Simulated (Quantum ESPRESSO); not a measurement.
# CdF2: deformation potentials from strained cells

What does a small strain do to the gap and valleys of CdF2? The cell was relaxed beforehand at this level; its volume lies 4.4 % under that of the starting entry.

Method: DFT LDA, scalar-relativistic, plane waves, GBRV ultrasoft pseudopotentials, in Quantum ESPRESSO 7.5.

**1. The starting structure**

Symmetry: Fm-3m, No. 225, cubic system. Conventional cell: a = 5.307 Å, b = 5.307 Å, c = 5.307 Å, α = 90.00°, β = 90.00°, γ = 90.00°. Cd has 8 F at 2.30 Å nearest. Nearest to F lie 4 Cd at 2.30 Å. Farther neighbours and most contacts between anions are not listed.

**2. Ground state**

The self-consistent density of the unstrained cell, on which its band runs build.

File scf.in:

```
&control
   calculation = 'scf'
   prefix = 'x'
   outdir = './tmp'
   pseudo_dir = './pseudo'
   tprnfor = .true.
   tstress = .true.
/
&system
   ibrav = 0
   nat = 3
   ntyp = 2
   ecutwfc = 45.0
   ecutrho = 270.0
   occupations = 'fixed'
   nbnd = 15
/
&electrons
   conv_thr = 1.0d-12
   mixing_beta = 0.7
   electron_maxstep = 100
/
ATOMIC_SPECIES
 Cd    112.4140  Cd.upf
 F      18.9984  F.upf
CELL_PARAMETERS angstrom
     0.000000000    2.653749197    2.653749197
     2.653749197    0.000000000    2.653749197
     2.653749197    2.653749197    0.000000000
ATOMIC_POSITIONS crystal
 Cd     0.000000000   0.000000000   0.000000000
 F      0.250000000   0.250000000   0.250000000
 F      0.750000000   0.750000000   0.750000000
K_POINTS automatic
 6 6 6 0 0 0
```

Run with:

```
> OMP_NUM_THREADS=1 mpirun -n 4 pw.x -nk 4 -in scf.in > scf.out
```

The log of the run:

```text
Program PWSCF v.7.5

     This program is part of the open-source Quantum ESPRESSO suite
     for quantum simulation of materials; please cite
         "P. Giannozzi et al., J. Phys.:Condens. Matter 21 395502 (2009);
         "P. Giannozzi et al., J. Phys.:Condens. Matter 29 465901 (2017);
         "P. Giannozzi et al., J. Chem. Phys. 152 154105 (2020);
     in publications or presentations arising from this work. More details at

     Message from routine setup:
[...]
Computing stress (Cartesian axis) and pressure

     negative rho (up, down):  2.076E-02 0.000E+00
          total   stress  (Ry/bohr**3)                   (kbar)     P=        0.74
   0.00000503   0.00000000   0.00000000            0.74        0.00        0.00
   0.00000000   0.00000503   0.00000000            0.00        0.74        0.00
   0.00000000   0.00000000   0.00000503            0.00        0.00        0.74

     Writing all to output data dir ./tmp/x.save/ :
     XML data file, charge density, pseudopotentials, collected wavefunctions

   JOB DONE.
[key lines of the parts left out:]
!    total energy              =    -211.79245036 Ry
convergence has been achieved in  10 iterations
```

Run time: 2.7 s. Hardware: 4 MPI ranks of Arm Neoverse V1, shared host; peak memory 0.08 GiB; 11 s of CPU time.

This step gave:

| Item | Value |
| --- | --- |
| free energy | -2881.5831 eV |
| energy per atom | -960.5277 eV |
| volume per atom | 12.46 Å³ |
| pressure | 0.074 GPa |
| gap on the ground-state mesh | 2.934 eV |

At this level the gap is 2.93 eV on the k-mesh of the self-consistent run, which can miss the band edges.

**3. Effective masses**

The curvature is taken from levels at small steps around each extremum, in 13 directions and at two step lengths.

File bands.in:

```
&control
  verbosity = 'high'
   calculation = 'bands'
   prefix = 'x'
   outdir = './tmp'
   pseudo_dir = './pseudo'
/
&system
  nbnd = 22
   ibrav = 0
   nat = 3
   ntyp = 2
   ecutwfc = 45.0
   ecutrho = 270.0
   occupations = 'fixed'
/
&electrons
  diago_full_acc = .true.
  diago_thr_init = 1.0d-9
   conv_thr = 1.0d-12
   mixing_beta = 0.7
   electron_maxstep = 100
/
ATOMIC_SPECIES
 Cd    112.4140  Cd.upf
 F      18.9984  F.upf
CELL_PARAMETERS angstrom
     0.000000000    2.653749197    2.653749197
     2.653749197    0.000000000    2.653749197
     2.653749197    2.653749197    0.000000000
ATOMIC_POSITIONS crystal
 Cd     0.000000000   0.000000000   0.000000000
 F      0.250000000   0.250000000   0.250000000
 F      0.750000000   0.750000000   0.750000000
K_POINTS crystal
 159
   0.000000000  0.000000000  0.000000000 1
   0.000000000  0.003378858  0.003378858 1
   0.003378858  0.000000000  0.003378858 1
   0.003378858  0.003378858  0.000000000 1
   0.002389214  0.002389214  0.004778427 1
  -0.002389214  0.002389214  0.000000000 1
   0.002389214  0.004778427  0.002389214 1
  -0.002389214  0.000000000  0.002389214 1
      [... 151 more points cut here ...]
```

Run with:

```
> OMP_NUM_THREADS=1 mpirun -n 4 pw.x -nk 4 -in bands.in > bands.out
```

The log of the run:

```text
[banner, memory and clock lines left out]
Program PWSCF v.7.5

     Atomic positions and unit cell read from directory:
     ./tmp/x.save/

     Message from routine setup:
     using ibrav=0 with symmetry is DISCOURAGED, use correct ibrav instead

     G-vector sticks info

     bravais-lattice index     =            0
     lattice parameter (alat)  =       7.0921  a.u.
     unit-cell volume          =     252.2355 (a.u.)^3
     number of atoms/cell      =            3
     number of atomic types    =            2
     number of electrons       =        26.00
[...]
k =-0.0000 0.0048 0.0000 (  1243 PWs)   bands (ev):

[...]
17.4606  22.4681  24.9553  24.9565  28.7021  28.7028

          k = 0.0000-0.0000 0.0048 (  1243 PWs)   bands (ev):

[...]
17.4606  22.4681  24.9553  24.9565  28.7021  28.7028

     [... levels at further points cut ...]
          k = 0.0103-0.0103-0.0103 (  1249 PWs)   bands (ev):

   -15.7663 -14.4539  -0.7930  -0.7930  -0.7913   0.7124   0.7124   3.8231
     3.8308   3.8308   4.6017   4.6026   4.6026   7.9150  17.4476  17.4640
    17.4640  22.4854  24.9492  24.9492  28.7007  28.7019

     XML data file, pseudopotentials, collected wavefunctions
```

The job ended after 15 s (4 MPI ranks; peak memory 0.08 GiB; 61 s of CPU time).

This step gave:

| Quantity | Value |
| --- | --- |
| gap | 2.913 eV |
| least direct gap at the extrema | 3.303 eV |

Principal masses from central differences at 0.008 and 0.03 1/Å; none where several bands meet, where no mass tensor could be fitted or where the gap at the point is too small for a parabola; 0.04 and 0.08 1/Å away from Γ, extrapolated to zero step, since the plane-wave count jumps with k. Band extrema:

| band | point | k1 | k2 | k3 | valleys in the zone | degeneracy | E - E_VBM (eV) | direct gap there (eV) | m1 (m_e) | m2 (m_e) | m3 (m_e) | DOS mass of one valley (m_e) | conductivity mass (m_e) | non-parabolicity (1/eV) |
| --- | --- | --- | --- | --- | --- | --- | --- | --- | --- | --- | --- | --- | --- | --- |
| conduction | Γ | 0 | 0 | 0 | 1 | 1 | 2.913 | 3.303 | 0.366 | 0.366 | 0.366 | 0.366 | 0.366 | - |
| valence | W | 0.25 | -0.5 | -0.25 | 6 | 1 | 0 | 8.149 | 2.18 | 2.18 | 6.41 | 3.13 | 2.8 | - |
| valence | Γ | 0 | 0 | 0 | 1 | 3 | -0.3903 | 3.303 | - | - | - | - | - | - |

The refined gap is 2.913 eV, 22 meV under the value on the ground-state mesh, which misses an extremum.

**4. Ground state of the strained cell: uniform, +1 %**

Uniform scaling of the cell gives the volume potentials and the stiffness against it.

The cell differs from the one that the last finished run ended in (a 3.753 → 3.790 Å, b 3.753 → 3.790 Å, c 3.753 → 3.790 Å).

Edit scf.in of step 2 so:

```diff
@@ -18,3 +18,3 @@
 &electrons
-   conv_thr = 1.0d-12
+   conv_thr = 1.0d-10
    mixing_beta = 0.7
@@ -26,5 +26,5 @@
 CELL_PARAMETERS angstrom
-     0.000000000    2.653749197    2.653749197
-     2.653749197    0.000000000    2.653749197
-     2.653749197    2.653749197    0.000000000
+     0.000000000    2.680286689    2.680286689
+     2.680286689    0.000000000    2.680286689
+     2.680286689    2.680286689    0.000000000
 ATOMIC_POSITIONS crystal
```

Run with:

```
> OMP_NUM_THREADS=1 mpirun -n 4 pw.x -nk 4 -in scf.in > scf.out
```

The log of the run:

```text
[banner, memory and clock lines left out]
Program PWSCF v.7.5

     Message from routine setup:
     using ibrav=0 with symmetry is DISCOURAGED, use correct ibrav instead

     G-vector sticks info

     bravais-lattice index     =            0
     lattice parameter (alat)  =       7.1630  a.u.
     unit-cell volume          =     259.8785 (a.u.)^3
     number of atoms/cell      =            3
     number of atomic types    =            2
     number of electrons       =        26.00
[...]
Total force =     0.000000     Total SCF correction =     0.000000

     Computing stress (Cartesian axis) and pressure

     negative rho (up, down):  2.088E-02 0.000E+00
          total   stress  (Ry/bohr**3)                   (kbar)     P=      -34.57
  -0.00023501  -0.00000000  -0.00000000          -34.57       -0.00       -0.00
  -0.00000000  -0.00023501  -0.00000000           -0.00      -34.57       -0.00
  -0.00000000  -0.00000000  -0.00023501           -0.00       -0.00      -34.57

     XML data file, charge density, pseudopotentials, collected wavefunctions
[key lines of the parts left out:]
!    total energy              =    -211.79157803 Ry
convergence has been achieved in   9 iterations
```

The job ended after 2.6 s (4 MPI ranks; peak memory 0.31 GiB).

The run ends at a pressure of -3.46 GPa.

**5. Strained cell: uniform, +1 %**

The levels at the band extrema in this cell.

File bands.in:

```
&control
  verbosity = 'high'
   calculation = 'bands'
   prefix = 'x'
   outdir = './tmp'
   pseudo_dir = './pseudo'
/
&system
  nbnd = 19
   ibrav = 0
   nat = 3
   ntyp = 2
   ecutwfc = 45.0
   ecutrho = 270.0
   occupations = 'fixed'
/
&electrons
  diago_full_acc = .true.
  diago_thr_init = 1.0d-9
   conv_thr = 1.0d-10
   mixing_beta = 0.7
   electron_maxstep = 100
/
ATOMIC_SPECIES
 Cd    112.4140  Cd.upf
 F      18.9984  F.upf
CELL_PARAMETERS angstrom
     0.000000000    2.680286689    2.680286689
     2.680286689    0.000000000    2.680286689
     2.680286689    2.680286689    0.000000000
ATOMIC_POSITIONS crystal
 Cd     0.000000000   0.000000000   0.000000000
 F      0.250000000   0.250000000   0.250000000
 F      0.750000000   0.750000000   0.750000000
K_POINTS crystal
 4
   0.000000000  0.000000000  0.000000000 1
  -0.250000309  0.500000000  0.249999691 1
   0.500000000 -0.250000309  0.249999691 1
  -0.250000309  0.249999691  0.500000000 1
```

Run with:

```
> OMP_NUM_THREADS=1 mpirun -n 4 pw.x -nk 4 -in bands.in > bands.out
```

The log of the run:

```text
[banner, memory and clock lines left out]
Program PWSCF v.7.5

     Atomic positions and unit cell read from directory:
     ./tmp/x.save/

     Message from routine setup:
     using ibrav=0 with symmetry is DISCOURAGED, use correct ibrav instead

     G-vector sticks info

     bravais-lattice index     =            0
     lattice parameter (alat)  =       7.1630  a.u.
     unit-cell volume          =     259.8785 (a.u.)^3
     number of atoms/cell      =            3
     number of atomic types    =            2
     number of electrons       =        26.00
[...]
16.9023  21.7759  24.3123

          k = 0.7071-0.3536 0.0000 (  1316 PWs)   bands (ev):

   -15.3445 -15.3445  -0.5161  -0.1540  -0.0318   0.1168   0.1168   0.9889
[...]
16.0221  20.5594  23.5546

          k =-0.3536 0.7071 0.0000 (  1316 PWs)   bands (ev):

[...]
16.0221  20.5594  23.5546

          k = 0.7071 0.0000-0.3536 (  1316 PWs)   bands (ev):

   -15.3445 -15.3445  -0.5161  -0.1540  -0.0318   0.1168   0.1168   0.9889
     1.9145   2.9566   2.9566   3.8840   4.5637  12.4652  15.6706  16.0221
    16.0221  20.5594  23.5546

     XML data file, pseudopotentials, collected wavefunctions
```

Wall time 1.1 s (4 MPI ranks); peak memory 0.31 GiB; 4.3 s of CPU time.

From the highest filled level of the list; bands 1 to 13 are filled. Levels at the listed points:

| k1 | k2 | k3 | band 11 (eV) | band 12 (eV) | band 13 (eV) | band 14 (eV) | band 15 (eV) | band 16 (eV) |
| --- | --- | --- | --- | --- | --- | --- | --- | --- |
| 0 | 0 | 0 | -0.4335 | -0.4335 | -0.4335 | 2.809 | 12.34 | 12.34 |
| -0.25 | 0.5 | 0.25 | -1.607 | -0.6797 | 0 | 7.902 | 11.11 | 11.46 |
| 0.5 | -0.25 | 0.25 | -1.607 | -0.6797 | 0 | 7.902 | 11.11 | 11.46 |
| -0.25 | 0.25 | 0.5 | -1.607 | -0.6797 | 0 | 7.902 | 11.11 | 11.46 |

**6. Ground state of the strained cell: uniform, -1 %**

The opposite sign, so that central differences cancel the even orders.

The cell differs from the one that the last finished run ended in (a 3.790 → 3.715 Å, b 3.790 → 3.715 Å, c 3.790 → 3.715 Å).

Edit scf.in of step 4 so:

```diff
@@ -26,5 +26,5 @@
 CELL_PARAMETERS angstrom
-     0.000000000    2.680286689    2.680286689
-     2.680286689    0.000000000    2.680286689
-     2.680286689    2.680286689    0.000000000
+     0.000000000    2.627211705    2.627211705
+     2.627211705    0.000000000    2.627211705
+     2.627211705    2.627211705    0.000000000
 ATOMIC_POSITIONS crystal
```

Run with:

```
> OMP_NUM_THREADS=1 mpirun -n 4 pw.x -nk 4 -in scf.in > scf.out
```

The log of the run:

```text
[banner, memory and clock lines left out]
Program PWSCF v.7.5

     Message from routine setup:
     using ibrav=0 with symmetry is DISCOURAGED, use correct ibrav instead

     G-vector sticks info

     bravais-lattice index     =            0
     lattice parameter (alat)  =       7.0212  a.u.
     unit-cell volume          =     244.7439 (a.u.)^3
     number of atoms/cell      =            3
     number of atomic types    =            2
     number of electrons       =        26.00
[...]
Total force =     0.000000     Total SCF correction =     0.000000

     Computing stress (Cartesian axis) and pressure

     negative rho (up, down):  2.062E-02 0.000E+00
          total   stress  (Ry/bohr**3)                   (kbar)     P=       42.02
   0.00028565  -0.00000000  -0.00000000           42.02       -0.00       -0.00
  -0.00000000   0.00028565  -0.00000000           -0.00       42.02       -0.00
  -0.00000000  -0.00000000   0.00028565           -0.00       -0.00       42.02

     XML data file, charge density, pseudopotentials, collected wavefunctions
[key lines of the parts left out:]
!    total energy              =    -211.79135831 Ry
convergence has been achieved in  10 iterations
```

It took 3 s on 4 MPI ranks; peak memory 0.31 GiB.

The run ends at a pressure of 4.20 GPa.

**7. Strained cell: uniform, -1 %**

Edit bands.in of step 5 so:

```diff
@@ -27,5 +27,5 @@
 CELL_PARAMETERS angstrom
-     0.000000000    2.680286689    2.680286689
-     2.680286689    0.000000000    2.680286689
-     2.680286689    2.680286689    0.000000000
+     0.000000000    2.627211705    2.627211705
+     2.627211705    0.000000000    2.627211705
+     2.627211705    2.627211705    0.000000000
 ATOMIC_POSITIONS crystal
```

Run with:

```
> OMP_NUM_THREADS=1 mpirun -n 4 pw.x -nk 4 -in bands.in > bands.out
```

The log of the run:

```text
[banner, memory and clock lines left out]
Program PWSCF v.7.5

     Atomic positions and unit cell read from directory:
     ./tmp/x.save/

     Message from routine setup:
     using ibrav=0 with symmetry is DISCOURAGED, use correct ibrav instead

     G-vector sticks info

     bravais-lattice index     =            0
     lattice parameter (alat)  =       7.0212  a.u.
     unit-cell volume          =     244.7439 (a.u.)^3
     number of atoms/cell      =            3
     number of atomic types    =            2
     number of electrons       =        26.00
[...]
18.0372  23.1840  25.6243

          k = 0.7071-0.3536 0.0000 (  1232 PWs)   bands (ev):

   -14.7431 -14.7431   0.1229   0.4790   0.8000   0.9494   0.9494   1.7771
[...]
17.3313  22.0154  24.8649

          k =-0.3536 0.7071 0.0000 (  1232 PWs)   bands (ev):

[...]
17.3313  22.0154  24.8649

          k = 0.7071 0.0000-0.3536 (  1232 PWs)   bands (ev):

   -14.7431 -14.7431   0.1229   0.4790   0.8000   0.9494   0.9494   1.7771
     2.6960   3.7200   3.7200   4.6165   5.4450  13.8457  16.6894  17.3313
    17.3313  22.0154  24.8649

     XML data file, pseudopotentials, collected wavefunctions
```

It took 1.2 s on 4 MPI ranks; peak memory 0.31 GiB.

From the highest filled level of the list; bands 1 to 13 are filled. Levels at the listed points:

| k1 | k2 | k3 | band 11 (eV) | band 12 (eV) | band 13 (eV) | band 14 (eV) | band 15 (eV) | band 16 (eV) |
| --- | --- | --- | --- | --- | --- | --- | --- | --- |
| 0 | 0 | 0 | -0.3436 | -0.3436 | -0.3436 | 3.018 | 12.59 | 12.59 |
| -0.25 | 0.5 | 0.25 | -1.725 | -0.8285 | 0 | 8.401 | 11.24 | 11.89 |
| 0.5 | -0.25 | 0.25 | -1.725 | -0.8285 | 0 | 8.401 | 11.24 | 11.89 |
| -0.25 | 0.25 | 0.5 | -1.725 | -0.8285 | 0 | 8.401 | 11.24 | 11.89 |

**8. Ground state of the strained cell: along z, +1 %**

A stretch along z lowers the symmetry: it can split degenerate edges and shift valleys on the z axis against those on x and y.

The cell differs from the one that the last finished run ended in (a 3.715 → 3.772 Å, b 3.715 → 3.772 Å, c 3.715 → 3.753 Å, γ 60.0 → 59.7°).

Edit scf.in of step 6 so:

```diff
@@ -26,5 +26,5 @@
 CELL_PARAMETERS angstrom
-     0.000000000    2.627211705    2.627211705
-     2.627211705    0.000000000    2.627211705
-     2.627211705    2.627211705    0.000000000
+     0.000000000    2.653749197    2.680286689
+     2.653749197    0.000000000    2.680286689
+     2.653749197    2.653749197    0.000000000
 ATOMIC_POSITIONS crystal
```

Run with:

```
> OMP_NUM_THREADS=1 mpirun -n 4 pw.x -nk 4 -in scf.in > scf.out
```

The log of the run:

```text
[banner, memory and clock lines left out]
Program PWSCF v.7.5

     Message from routine setup:
     using ibrav=0 with symmetry is DISCOURAGED, use correct ibrav instead

     G-vector sticks info

     bravais-lattice index     =            0
     lattice parameter (alat)  =       7.1276  a.u.
     unit-cell volume          =     254.7579 (a.u.)^3
     number of atoms/cell      =            3
     number of atomic types    =            2
     number of electrons       =        26.00
[...]
Total force =     0.000000     Total SCF correction =     0.000000

     Computing stress (Cartesian axis) and pressure

     negative rho (up, down):  2.080E-02 0.000E+00
          total   stress  (Ry/bohr**3)                   (kbar)     P=      -11.62
  -0.00005327   0.00000000  -0.00000000           -7.84        0.00       -0.00
   0.00000000  -0.00005327   0.00000000            0.00       -7.84        0.00
  -0.00000000   0.00000000  -0.00013035           -0.00        0.00      -19.17

     XML data file, charge density, pseudopotentials, collected wavefunctions
[key lines of the parts left out:]
!    total energy              =    -211.79229987 Ry
convergence has been achieved in   9 iterations
```

Elapsed: 3.6 s, on 4 MPI ranks; peak memory 0.31 GiB; 14 s of CPU time.

The run ends at a pressure of -1.16 GPa.

**9. Strained cell: along z, +1 %**

Edit bands.in of step 7 so:

```diff
@@ -27,5 +27,5 @@
 CELL_PARAMETERS angstrom
-     0.000000000    2.627211705    2.627211705
-     2.627211705    0.000000000    2.627211705
-     2.627211705    2.627211705    0.000000000
+     0.000000000    2.653749197    2.680286689
+     2.653749197    0.000000000    2.680286689
+     2.653749197    2.653749197    0.000000000
 ATOMIC_POSITIONS crystal
```

Run with:

```
> OMP_NUM_THREADS=1 mpirun -n 4 pw.x -nk 4 -in bands.in > bands.out
```

The log of the run:

```text
[banner, memory and clock lines left out]
Program PWSCF v.7.5

     Atomic positions and unit cell read from directory:
     ./tmp/x.save/

     Message from routine setup:
     using ibrav=0 with symmetry is DISCOURAGED, use correct ibrav instead

     G-vector sticks info

     bravais-lattice index     =            0
     lattice parameter (alat)  =       7.1276  a.u.
     unit-cell volume          =     254.7579 (a.u.)^3
     number of atoms/cell      =            3
     number of atomic types    =            2
     number of electrons       =        26.00
[...]
17.2885  22.2349  24.6276

          k = 0.7107-0.3553 0.0000 (  1284 PWs)   bands (ev):

   -15.1622 -15.1354  -0.3006   0.0717   0.2331   0.3949   0.3995   1.2236
[...]
16.4771  21.0671  24.0177

          k =-0.3553 0.7107 0.0000 (  1284 PWs)   bands (ev):

[...]
16.4771  21.0671  24.0177

          k = 0.7107 0.0000-0.3518 (  1300 PWs)   bands (ev):

   -15.1479 -15.1479  -0.3054   0.0404   0.2571   0.3798   0.3798   1.2626
     2.1497   3.2042   3.2042   4.1479   4.8546  12.9092  16.0423  16.4208
    16.4208  20.9607  23.9124

     XML data file, pseudopotentials, collected wavefunctions
```

It took 1.1 s on 4 MPI ranks; peak memory 0.31 GiB; 4.3 s of CPU time.

From the highest filled level of the list; bands 1 to 13 are filled. Levels at the listed points:

| k1 | k2 | k3 | band 11 (eV) | band 12 (eV) | band 13 (eV) | band 14 (eV) | band 15 (eV) | band 16 (eV) |
| --- | --- | --- | --- | --- | --- | --- | --- | --- |
| 0 | 0 | 0 | -0.4223 | -0.4223 | -0.3913 | 2.87 | 12.41 | 12.41 |
| -0.25 | 0.5 | 0.25 | -1.648 | -0.7454 | -0.0084 | 8.06 | 11.13 | 11.59 |
| 0.5 | -0.25 | 0.25 | -1.648 | -0.7454 | -0.0084 | 8.06 | 11.13 | 11.59 |
| -0.25 | 0.25 | 0.5 | -1.65 | -0.7068 | 0 | 8.055 | 11.19 | 11.57 |

(Continued in part 2 of 2.)

[Launcher and loader lines and one remark on files are left out of these logs.]

[Logs are printed without paths, hosts, clocks, repeated set-up lines and the standing remarks that a program may print on its own settings, such as how far it seeks lower states.]

[Hosts, paths, dates, database ids (printed as entryN), source tags and the programs' standing remarks are cut or masked in the printed files.]
